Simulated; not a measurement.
# AlAs (F-43m) under uniaxial strain along [001], part 3 of 3

Aim: how do the optical modes of AlAs (F-43m) shift and split under this strain?

DFT LDA, scalar-relativistic, plane waves, PAW; PAW set soft_1.

So far, mean high-frequency dielectric constant: step 4 (zone-centre response at rest) 9.44; step 6 (strain 4 %) 9.60.

### 8. Modes of this member: uniaxial strain of -4 % along [001]

The zone-centre modes follow for uniaxial strain of -4 % along [001], with the response to a field.

input.yaml reads:

```yaml
crystal:
  lattice:
    - [0.0, 2.8544073878, 2.7018592442]
    - [2.8544073878, 0.0, 2.7018592442]
    - [2.8544073878, 2.8544073878, 0.0]
  atoms:
    - { symbol: Al, position: [0.0, 0.0, 0.0] }
    - { symbol: As, position: [0.75, 0.75, 0.75] }
kpoints:
  mp_grid: { grid: [12, 12, 12] }
hamiltonian:
  xc: lda
  pseudopotentials: { kind: paw, paw: { folder: soft_1 }, xc_functional: pbe }
scf:
  occupations: { method: fixed }
output:
  eigenvalues: true
phonons:
  method: dfpt
  dielectric: true
  rigid_motions: translations
```

Launch:

```console
$ dft run input.yaml --threads 4 --pin off --max-ram 10240MiB --backend cpu --events-out ev --progress --plain --runs-dir out
```

Numbers of over 12 decimals in the logs are rounded to 6 here.

What it wrote:

```text
[...]
Crystal: 2 atoms, lattice volume = 44.028 Å³
Basis set: ecut = 420 eV, 853 PW (Γ), exchange–correlation on 54×54×54 points (8 copies of the dense FFT grid, shifted against one another)
Bands: 13, of which v1, the nominal top of the filled ones, is band 9 counted from 1 (8 counted from 0)
Symmetry: 8 space group operations
k-points: 868 of 1728 (irreducible under 1 space group operation, time reversal used)
[...]
optical modes at Γ + LO–TO along q̂ = [1.0000, 0.0000, 0.0000]:
      ω (cm⁻¹)  modes    IR ((D/Å)²/amu)
[...]
optical modes at Γ + LO–TO along q̂ = [0.0000, 1.0000, 0.0000]:
      ω (cm⁻¹)  modes    IR ((D/Å)²/amu)
[...]
364.56      1             5.7771
        402.75      1             5.7771
  optical modes at Γ + LO–TO along q̂ = [0.0000, 0.0000, 1.0000]:
      ω (cm⁻¹)  modes    IR ((D/Å)²/amu)
        364.56      2            11.5542
        389.60      1             4.6131
[key lines of the parts left out:]
SCF converged after 8 iterations
Free energy (F): -5287.480234 eV
Fermi energy:    6.351124 eV
```

It took 1.7 min on 4 threads of Arm Neoverse V2, shared host; peak memory 1.9 GiB.

Numbers from this step:

* sum-rule residual before enforcement: 5.23e-5 eV/Å²
* miss of the charge sum rule: 1.75e-4 e
* estimated error of the dielectric tensor: 0.02715
* estimated error of the Born charges: 0.01565 e
* highest optical mode at the zone centre (no LO-TO term): 364.6 cm⁻¹
* lowest optical zone-centre mode: 357.2 cm⁻¹
* mean high-frequency dielectric constant: 9.450
* largest Born charge (third of the trace): 2.150 e
* mean static dielectric constant: 11.44
* top of the zone-centre spectrum with the field: 402.8 cm⁻¹

Without the LO-TO term. Patterns of degenerate modes are one choice out of their space. The modes at Γ (shares of kinetic energy by element, %):

```tsv
mode	frequency (cm⁻¹)	symmetry	Al %	As %
1	0.0	acoustic	26	74
2	0.0	acoustic	26	74
3	0.0	acoustic	26	74
4	357.2	B2	74	26
5	364.6	E	74	26
6	364.6	E	74	26
```

Transverse modes. Infrared lines, with heights relative to the strongest:

```tsv
position (cm⁻¹)	label	relative intensity
357	B2	40
365	E	100
```

Without the LO-TO term the lowest optical mode is real, 357 cm⁻¹, and the highest lies at 364.6 cm⁻¹.

The log warns of the k mesh: “the force constants stand on the 12×12×12 k-mesh, whose period is 13.63 times the interband length at k = (0.0000, 0.0000, 0.0000), direct gap 1.897 eV, under 14: take them and everything formed from them as unconverged”. So the frequencies of this run count as unconverged too.

### 9. All members side by side

The members are set side by side, also those not shown above.

Stress is positive in compression; energies are extrapolated to zero smearing, and E0 is that at rest; the axis is the direction of the strain; the edges not held and the atoms are relaxed in each cell. State of the crystal along the series:

```tsv
strain (%)	stress along the axis (GPa)	free strain along [100] (%)	free strain along [010] (%)	E - E0 (meV/atom)	gap on mesh (eV)	ε∞ along the axis	ε∞ across the axis, mean	ε0 along the axis	ε0 across the axis, mean	largest Born charge in size, a third of the trace (e)	top mode with the field, highest of q along x, y and z (cm⁻¹)
-4	2.655	1.42	1.42	7.827	0.9709	9.251	9.549	11	11.65	2.15	402.8
-3	2.053	1.052	1.052	4.469	1.056	9.28	9.505	11.08	11.58	2.147	400.9
-2	1.409	0.6925	0.6925	2.014	1.143	9.322	9.472	11.19	11.52	2.146	398.9
-1	0.7257	0.3419	0.3419	0.5118	1.233	9.374	9.45	11.3	11.47	2.146	396.8
0	0.004054	0	0	0	1.325	9.438	9.438	11.44	11.44	2.148	394.5
1	-0.7587	-0.3286	-0.3286	0.5214	1.287	9.514	9.438	11.59	11.42	2.151	395
2	-1.553	-0.6497	-0.6497	2.108	1.25	9.6	9.447	11.76	11.42	2.156	395.3
3	-2.38	-0.9606	-0.9606	4.796	1.213	9.697	9.468	11.96	11.43	2.161	395.3
4	-3.237	-1.261	-1.261	8.614	1.176	9.805	9.501	12.17	11.46	2.168	395
```

Without the LO-TO term; optical modes are counted from below at rest and tracked from member to member by their patterns, and modes that stay within 0.3 cm⁻¹ of each other stand once; labels, where given, are those at rest; the edges not held and the atoms are relaxed in each cell. Optical modes along the series:

```tsv
strain (%)	optical mode 1 T2, doublet (cm⁻¹)	optical mode 2 T2, singlet (cm⁻¹)
-4	364.6	357.2
-3	363.3	358
-2	361.8	358.4
-1	360.2	358.5
0	358.4	358.4
1	356.4	357.9
2	354.2	357.1
3	352	356
4	349.6	354.6
```

Value and slope at zero strain of a cubic (a lower polynomial where under five rows exist) through the rows within 2 % of rest. Slopes at rest:

```tsv
mode	frequency (cm⁻¹)	shift per percent of strain (cm⁻¹)	shift per GPa of compressive stress (cm⁻¹)
optical mode 1 T2, doublet	358.3	-1.9	2.55
optical mode 2 T2, singlet	358.3	-0.32	0.43
```

### 10. What came out

| Quantity | Value |
| --- | --- |
| members | 9 |
| highest optical mode at the zone centre (no LO-TO term), at rest | 358.4 cm⁻¹ |
| Young’s modulus along [001] | 74.3 GPa |
| optical mode 1 T2, doublet, shift per percent | -1.90 cm⁻¹ |
| optical mode 2 T2, singlet, shift per percent | -0.32 cm⁻¹ |

In words: The stress changes by 0.74 GPa for each percent, a Young’s modulus of 74 GPa along [001]. For each percent the free edge responds with -0.34 %. The strain lowers the symmetry: the level at 358.4 cm⁻¹ splits, into 364.6 and 357.2 cm⁻¹ at -4 %. Within 2 % of rest optical mode 2 T2, singlet bends away from a straight line, so a single slope holds only near rest. The fastest shift in the table of slopes is -1.9 cm⁻¹ for each percent (optical mode 1 T2, doublet), or 2.5 cm⁻¹ for each GPa of compressive stress. For small strain, the measured shift of a line that Raman or infrared light can see, divided by its slope, estimates the stress, if the state of stress is of this kind. For infrared-active modes these slopes hold for the transverse lines; longitudinal ones carry the field and shift otherwise. With the field response the log warns that the k mesh is coarse for the force constants too, so the frequencies are to be taken as unconverged. These are harmonic frequencies at zero temperature: anharmonic shifts, linewidths and thermal expansion are left out. The PAW files were made for PBE; the program adapts parts of them to the functional of the run, but their partial waves stay those of PBE, an approximation that was not tested in this session. Only the zone centre was solved, so an instability at another wavevector cannot show here.

[Logs are printed without paths, hosts, clocks, repeated set-up lines and the standing remarks that a program may print on its own settings, such as how far it seeks lower states.]

[Hosts, paths, dates, database ids (printed as entryN), source tags and the programs' standing remarks are cut or masked in the printed files.]
